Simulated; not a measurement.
**The energy per atom of CaBr2 (Pnnm)**

Wanted: CaBr2 (Pnnm) at rest, in the settings of the defect cells.

Main program and level: unnamed code; plane-wave PAW DFT, r2SCAN; relaxation of a reference phase for chemical potentials; PAW set soft_1.

**1. The structure**

The structure is orthorhombic, space group Pnnm (No. 58). Conventional cell: a = 6.655 Å, b = 6.906 Å, c = 4.366 Å, α = 90.00°, β = 90.00°, γ = 90.00°. Ca has 6 Br at 2.90 to 2.91 Å nearest. Br has 3 Ca at 2.90 to 2.91 Å nearest. Farther neighbours and most contacts between anions are not listed.

**2. Reference phase**

Cell and atoms are relaxed together, until forces and stress fall under their thresholds.

The input, r2scan/input.yaml:

```yaml
crystal:
  lattice:
    - [6.6549723, 0.0, 0.0]
    - [0.0, 6.9055278, 0.0]
    - [0.0, 0.0, 4.365772]
  atoms:
    - { symbol: Ca, position: [0.0, 0.0, 0.0] }
    - { symbol: Ca, position: [0.5, 0.5, 0.5] }
    - { symbol: Br, position: [0.27544956, 0.32747226, 0.0] }
    - { symbol: Br, position: [0.72455044, 0.67252774, 0.0] }
    - { symbol: Br, position: [0.77544956, 0.17252774, 0.5] }
    - { symbol: Br, position: [0.22455044, 0.82747226, 0.5] }
basis:
  ecutwfc: 500
  xc_grid: 2
hamiltonian:
  xc: r2scan
  pseudopotentials: { kind: paw, paw: { folder: soft_1 } }
kpoints:
  mp_grid: { grid: [4, 4, 6] }
scf:
  occupations: { method: fermi_dirac, width: 0.01 }
  max_iter: 150
output:
  forces: true
  stress: true
relax:
  f_tol: 0.01
  max_steps: 60
  cell: {}
checkpoint:
  write: "../r2scan.run"
  compress: false
  write_wavefunctions: false
  write_every: 100000
```

Command:

```
> dft run input.yaml --threads 4 --pin off --max-ram 6594MiB --backend cpu --events-out ev --progress --plain --runs-dir out
```

Numbers of over 12 decimals in the logs are rounded to 6 here.

Output:

```text
[... repeated set-up lines and file paths are left out, and long positions are rounded to six places ...]
Engine: dft, aarch64-unknown-linux-gnu
Pseudopotentials: kind: paw
Pseudopotential: Ca, paw, valence charge 10, recommended cutoff 500 eV (meta_gga), soft_1/Ca.paw
Pseudopotential: Br, paw, valence charge 7, recommended cutoff 500 eV (meta_gga), soft_1/Br.paw
Functional definition: r2SCAN
  parameter k0 = 0.174
  parameter k1 = 0.065
  parameter a1 = 4.9479
  exchange = r2scan_x(k0 = k0, k1 = k1, a1 = a1)
  correlation = r2scan_c
Crystal: 6 atoms, lattice volume = 200.634 Å³
Basis set: ecut = 500 eV, 5087 PW (Γ), exchange–correlation on 100×108×64 points (8 copies of the dense FFT grid, shifted against one another)
Bands: 30, of which v1, the nominal top of the filled ones, is band 24 counted from 1 (23 counted from 0)
Symmetry: 8 space group operations
Space group: Pnnm (ITA 58), of the structure as read, at distance tolerance 5.9e-5 Å
k-points: 36 of 96
Non-local potential: Ca, projectors of the file, l = 0: 3, l = 1: 2, l = 2: 2
Non-local potential: Br, projectors of the file, l = 0: 2, l = 1: 2, l = 2: 2
PAW form: soft (Blöchl's): semilocal exchange-correlation on the pseudo side does not see the compensation charge
PAW frozen core: Ca, regenerated for the run's functional (the file was generated under x = pbe(κ = 0.804, μ = 0.219515), c = pbe(β = 0.066725))
PAW frozen core: Br, regenerated for the run's functional (the file was generated under x = pbe(κ = 0.804, μ = 0.219515), c = pbe(β = 0.066725))
PAW one-centre angular grid: Ca, 302 points (default); XC on 160 Gauss nodes
PAW one-centre angular grid: Br, 302 points (default); XC on 160 Gauss nodes
Initial density: superposition of atomic densities (chi_scale 0.1, normalization cell, long waves kept (reshape's long-wave potential 0.00 eV rms))
Initial wavefunctions: pseudopotential atomic-orbital guess
Functional: x = r2scan, c = r2scan; τ floored in thin density (d = 2e-4 eV/Å³)
SCF iter   1: F=—  HF=-14830.997272 eV  |F-HF|=—  |Δ(HF+E_count)|=         —  Δρ=4.11e-2  dr2=6.36e0  dr2_τ=1.24e-1  ethr=3.10e-3  ⟨swp⟩=10.4  Hψ=6312  notcnv=0
preconditioner: auto → Resta (q_TF=auto, 2.150 Å⁻¹)  ε∞=4.5  [insulator: Δε(μ)=2.813 eV  Ē_g=7.969 eV  σ=0.010 eV  W_gap=1.00  n_scr=38 (ndim 8)  ℏωp=14.8 eV  f_vac=0.016  D(μ)=0.00/eV (n_scr^D=0)  ε∞_Penn≈4.5]
SCF iter   2: F=—  HF=-14829.004806 eV  |F-HF|=—  |Δ(HF+E_count)|=    1.99e0  Δρ=1.57e-2  dr2=1.04e0  dr2_τ=7.14e-2  ethr=3.10e-3  ⟨swp⟩=3.3  Hψ=2568  notcnv=0  defer=57
SCF iter   3: F=—  HF=-14828.667824 eV  |F-HF|=—  |Δ(HF+E_count)|=   3.37e-1  Δρ=5.49e-3  dr2=1.16e-1  dr2_τ=2.79e-3  ethr=2.18e-3  ⟨swp⟩=4.2  Hψ=2412  notcnv=0  defer=59
SCF iter   4: F=—  HF=-14828.652521 eV  |F-HF|=—  |Δ(HF+E_count)|=   1.53e-2  Δρ=1.24e-3  dr2=4.40e-3  dr2_τ=3.97e-4  ethr=2.42e-4  ⟨swp⟩=5.4  Hψ=2504  notcnv=0  defer=61
SCF iter   5: F=—  HF=-14828.653612 eV  |F-HF|=—  |Δ(HF+E_count)|=   1.09e-3  Δρ=2.96e-4  dr2=2.47e-4  dr2_τ=2.01e-5  ethr=9.17e-6  ⟨swp⟩=3.6  Hψ=2386  notcnv=0  defer=63
SCF iter   6: F=—  HF=-14828.653837 eV  |F-HF|=—  |Δ(HF+E_count)|=   2.25e-4  Δρ=7.80e-5  dr2=2.50e-5  dr2_τ=1.28e-6  ethr=5.15e-7  ⟨swp⟩=2.1  Hψ=1528  notcnv=0  defer=27
automatic band count: iteration 6 solves 29 bands in place of 30: the levels show a gap, and the empty bands left out lie too high to hold charge; the band table lists the bands solved (type scf.n_extra_bands for more)
SCF iter   7: F=—  HF=-14828.653844 eV  |F-HF|=—  |Δ(HF+E_count)|=   6.65e-6  Δρ=1.83e-5  dr2=1.41e-6  dr2_τ=4.32e-8  ethr=5.20e-8  ⟨swp⟩=2.9  Hψ=1933  notcnv=0  defer=27
SCF iter   8: F=-14828.653845 eV  HF=-14828.653845 eV  |F-HF|=3.11e-8  |Δ(HF+E_count)|=   9.28e-7  Δρ=3.54e-6  dr2=3.49e-8  dr2_τ=2.99e-9  ethr=2.08e-10  ⟨swp⟩=4.0  Hψ=4441  notcnv=0
SCF 1 converged in 8 iterations: F = -14828.653845 eV  dr2 = 3.49e-8
  greatest PAW one-centre occupation: 0.995 electrons in one spin orbital (limit 2), on the Ca atom at site 1 (counted from 0), in its partial waves of l = 0
relax step   1: F+E_penalty+E_count = -14828.65384510 eV  Δ(F+E_penalty+E_count) = +0.000e0 eV  max|allowed force component| = 1.227e-2 eV/Å  Δτ_max = 0.0000 Å  P = -0.093 GPa  Ω = 200.634 Å³  (8 SCF iters, dr2 threshold 1.00e-7 eV, accepted)
[... the SCF cycles and remarks between the steps are left out from here to the last step ...]
relax step   2: F+E_penalty+E_count = -14828.65527123 eV  Δ(F+E_penalty+E_count) = -1.426e-3 eV  max|allowed force component| = 1.217e-2 eV/Å  Δτ_max = 0.0177 Å  P = -0.014 GPa  Ω = 199.824 Å³  energy of the carried Pulay correction = +8.664e-5 eV  (5 SCF iters, dr2 threshold 6.93e-8 eV, accepted)
relax step   3: F+E_penalty+E_count = -14828.65729404 eV  Δ(F+E_penalty+E_count) = -2.023e-3 eV  max|allowed force component| = 1.036e-2 eV/Å  Δτ_max = 0.1255 Å  P = -0.003 GPa  Ω = 197.379 Å³  energy of the carried Pulay correction = +3.503e-4 eV  (8 SCF iters, dr2 threshold 9.26e-9 eV, accepted)
relax step   4: F+E_penalty+E_count = -14828.65836991 eV  Δ(F+E_penalty+E_count) = -1.076e-3 eV  max|allowed force component| = 5.173e-3 eV/Å  Δτ_max = 0.0371 Å  P = +0.026 GPa  Ω = 197.890 Å³  energy of the carried Pulay correction = +2.949e-4 eV  (6 SCF iters, dr2 threshold 1.18e-8 eV, accepted)
relax step   5: F+E_penalty+E_count = -14828.65845606 eV  Δ(F+E_penalty+E_count) = -8.615e-5 eV  max|allowed force component| = 7.691e-4 eV/Å  Δτ_max = 0.0028 Å  P = -0.004 GPa  Ω = 198.131 Å³  energy of the carried Pulay correction = +2.688e-4 eV  (5 SCF iters, dr2 threshold 9.90e-9 eV, accepted)
Initial wavefunctions: pseudopotential atomic-orbital guess (no wavefunctions were taken with the density)
iter 1 solved again at ethr=3.10e-7 eV; its pass at ethr=3.10e-3 eV (dr2=1.49e-4 eV) is discarded
SCF iter   1: F=—  HF=-14828.658188 eV  |F-HF|=—  |Δ(HF+E_count)|=         —  Δρ=1.52e-5  dr2=3.81e-8  dr2_τ=1.51e-7  ethr=3.10e-7  ⟨swp⟩=3.2  Hψ=9430  notcnv=0
eigensolver tolerance schedule: the retry pair's looser diagonalisation over-reported the residual by 3899.53 of it (diagonalisation noise at 0.64 of the residual, at the tolerance the schedule requests for it); [...]
SCF iter   2: F=—  HF=-14828.658188 eV  |F-HF|=—  |Δ(HF+E_count)|=   2.04e-7  Δρ=8.07e-6  dr2=1.15e-8  dr2_τ=2.35e-8  ethr=7.94e-11  ⟨swp⟩=3.3  Hψ=2251  notcnv=0
SCF iter   3: F=—  HF=-14828.658188 eV  |F-HF|=—  |Δ(HF+E_count)|=   6.11e-8  Δρ=6.06e-7  dr2=6.68e-10  dr2_τ=2.70e-10  ethr=2.39e-11  ⟨swp⟩=2.0  Hψ=1944  notcnv=0
SCF iter   4: F=—  HF=-14828.658188 eV  |F-HF|=—  |Δ(HF+E_count)|=  2.47e-10  Δρ=2.61e-7  dr2=1.18e-10  dr2_τ=2.09e-11  ethr=1.39e-12  ⟨swp⟩=2.1  Hψ=1549  notcnv=0
SCF iter   5: F=-14828.658188 eV  HF=-14828.658188 eV  |F-HF|=3.64e-12  |Δ(HF+E_count)|=  8.73e-11  Δρ=8.84e-8  dr2=1.12e-11  dr2_τ=3.82e-12  ethr=1.00e-12  ⟨swp⟩=4.0  Hψ=3744  notcnv=0
SCF 6 converged in 5 iterations: F = -14828.658188 eV  dr2 = 1.12e-11
relax step   6: F+E_penalty+E_count = -14828.65818769 eV  Δ(F+E_penalty+E_count) = +2.684e-4 eV  max|allowed force component| = 7.681e-4 eV/Å  Δτ_max = 0.0000 Å  P = -0.004 GPa  Ω = 198.131 Å³  stress off target by 8.79e-3 GPa  SCF on the basis re-selected at this cell (its energy is not comparable with the rows above)  (5 SCF iters)
basis re-selected at this cell: Δ(F+E_penalty+E_count) = +2.684e-4 eV, ΔP = -0.000 GPa vs the last step (what re-selecting the basis moved, of the pressure what is left beyond the Pulay correction that the steps carried, after the strain that the cell walked [...]
SCF converged after 5 iterations
Free energy (F): -14828.658188 eV
Harris-Foulkes:  -14828.658188 eV  (|F-HF|=3.64e-12)
Internal energy: -14828.658188 eV  (E = F + TS)
E sigma→0 (E₀):  -14828.658188 eV
Fermi energy:    4.277909 eV
--- Per-component energies (eV) ---
  E_band       = -464.501307
  E_kinetic    = 1037.379343
  E_local      = -2680.029982  (includes V_loc(G=0)·N_el)
  E_nonlocal   = 383.619240
  E_hartree    = 874.171029
  E_xc         = -992.218672
  E_vxc        = -840.877809  (∫ρ·V_xc dr)
  E_paw        = -11088.361937  (= ΣΔE_a)
  E_vpaw       = -157.806627  (= ΣTr[D̂ρ^β])
  E_aug_tail   = -0.000012  (compensation charges beyond the density's cutoff)
  E_vtau       = 44.872444  (kinetic-family band-sum trace: ∫τ·v_τ [+ j·A + Jᵃ·Aᵃ] dr)
  E_ewald      = -2362.143094
  E_core_change = -1.074104  (= ΣΔE_core)
  E_smearing   = -0.000000  (= −TS)
  E_closure    = -0.000000  (closes the sum)
  Σ components = -14828.658188   (vs F -14828.658188, Δ=0.00e0)
--- Forces (eV/Å), atoms counted from 1 ---
  atom   1  Ca     0.00000000     0.00000000     0.00000000
  atom   2  Ca     0.00000000     0.00000000     0.00000000
  atom   3  Br     0.00076809     0.00046239     0.00000000
  atom   4  Br    -0.00076809    -0.00046239    -0.00000000
  atom   5  Br     0.00076809    -0.00046239     0.00000000
  atom   6  Br    -0.00076809     0.00046239    -0.00000000
  max |Σ_I F_I| component: 4.34e-19 eV/Å
--- Stress (GPa, compression-positive) ---
       -0.003265      -0.000000       0.000000
       -0.000000      -0.008791       0.000000
        0.000000       0.000000      -0.000814
  P = ⅓ Tr σ = -0.0043 GPa (-0.043 kbar)
--- Relaxed structure (5 steps of the walk, 5 accepted, 1 SCFs on fresh bases) ---
  F+E_penalty+E_count = -14828.65818769 eV   max|allowed force component| = 7.681e-4 eV/Å   (the final SCF, on the basis selected at the relaxed cell)
  cell:  # Å, volume = 198.1313 Å³
    - [6.587053, 0.0, 0.0]
    - [0.0, 6.935370, 0.0]
    - [0.0, 0.0, 4.337029]
  atoms:
    - { symbol: Ca, position: [0.0, -3.7681192362518775e-19, 0.0] }
    - { symbol: Ca, position: [0.500000, 0.5, 0.5] }
    - { symbol: Br, position: [0.263892, 0.337478, 0.0] }
    - { symbol: Br, position: [0.736108, 0.662522, 0.0] }
    - { symbol: Br, position: [0.763892, 0.162522, 0.5] }
    - { symbol: Br, position: [0.236108, 0.837478, 0.5] }
```

Elapsed: 32 s, on 4 threads of Arm Neoverse V1, shared host; peak memory 0.72 GiB.

The steps of the relaxation:

```tsv
step	energy less that of the first step (eV)	largest force component (eV/Å)	pressure (GPa)	volume (Å³)
1	0.0000	0.0123	-0.09	200.63
2	-0.0014	0.0122	-0.01	199.82
3	-0.0034	0.0104	0.00	197.38
4	-0.0045	0.0052	0.03	197.89
5	-0.0046	0.0008	0.00	198.13
6*	-0.0043	0.0008	0.00	198.13
```

Relaxation steps marked * repeat the geometry before them on a plane-wave basis chosen anew for their cell, so energy and pressure can jump there.

The run keeps the 8 symmetry operations that it works with, so distortions that break them were not tested.

```tsv
conventional cell, symmetrised	before	after	change
a (Å)	6.655	6.587	-1.0 %
b (Å)	6.906	6.935	+0.4 %
c (Å)	4.366	4.337	-0.7 %
volume (Å³/atom)	33.44	33.02	-1.2 %
```

The atoms that moved most (Å, as changes of fractional coordinates times the final cell):

```tsv
atom	dx	dy	dz	length
Br5	-0.076	-0.069	0.000	0.103
Br3	-0.076	0.069	0.000	0.103
Br6	0.076	0.069	0.000	0.103
Br4	0.076	-0.069	0.000	0.103
```

The relaxed structure:

```
Ca Br
1.0
     6.58705    0.00000    0.00000
     0.00000    6.93537    0.00000
     0.00000    0.00000    4.33703
Ca Br
2 4
Cartesian
  0.0000 0.0000 0.0000
  3.2935 3.4677 2.1685
  1.7383 2.3405 0.0000
  4.8488 4.5948 0.0000
  5.0318 1.1272 2.1685
  1.5553 5.8082 2.1685
```

This step gave:

- energy per atom on the program's zero: -2471.4430 eV

The relaxation ends with a largest force component of 7.7e-4 eV/Å and a pressure of 0.00 GPa.

**3. Results**

```yaml
formation_energy_from_ca_fcc_and_br_solid_br2_cmce: -2.306 eV/atom
volume_per_atom_start_and_end: 33.44 and 33.02 Å³
cell_vectors_at_the_end_lengths: 6.587, 6.935, 4.337 Å
```

What this shows: The cell shrank by 1.2 % in volume. First to last step the energy falls by 0.004 eV, across changes of basis; the largest move, 0.10 Å, is that of Br5 and 3 other atoms alike. The energy per atom is on the program's own zero and has a meaning only in differences between runs alike.

[Logs are printed without paths, hosts, clocks, repeated set-up lines and the standing remarks that a program may print on its own settings, such as how far it seeks lower states.]

[Elemental Th, Pa, Ac and Ra were run at their measured lattice, without relaxation.]

[Hosts, paths, dates, database ids (printed as entryN), source tags and the programs' standing remarks are cut or masked in the printed files.]
